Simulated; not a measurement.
# Calculated records

```
Ge (diamond) as a reference phase
1.0
     0.00000    2.83669    2.83669
     2.83669    0.00000    2.83669
     2.83669    2.83669    0.00000
Ge
2
Direct
  0.00000 0.00000 0.00000
  0.25000 0.25000 0.25000
# method: plane-wave PAW DFT, r2SCAN; relaxation of a reference phase for chemical potentials; PAW set soft_1
# program: unnamed code
# settings: cutoff 500 eV, 12×12×12 k-mesh, smearing width 0.05 eV, PAW set soft 1
# cost: 1 run, 12 s in all on 2 threads of Arm Neoverse V2, shared host (the runs of this entry)
# volume per atom, start and end: 22.63 and 22.83 Å³
# cell vectors at the end, lengths: 4.012, 4.012, 4.012 Å
```

[Logs are printed without paths, hosts, clocks, repeated set-up lines and the standing remarks that a program may print on its own settings, such as how far it seeks lower states.]

[Hosts, paths, dates, database ids (printed as entryN), source tags and the programs' standing remarks are cut or masked in the printed files.]
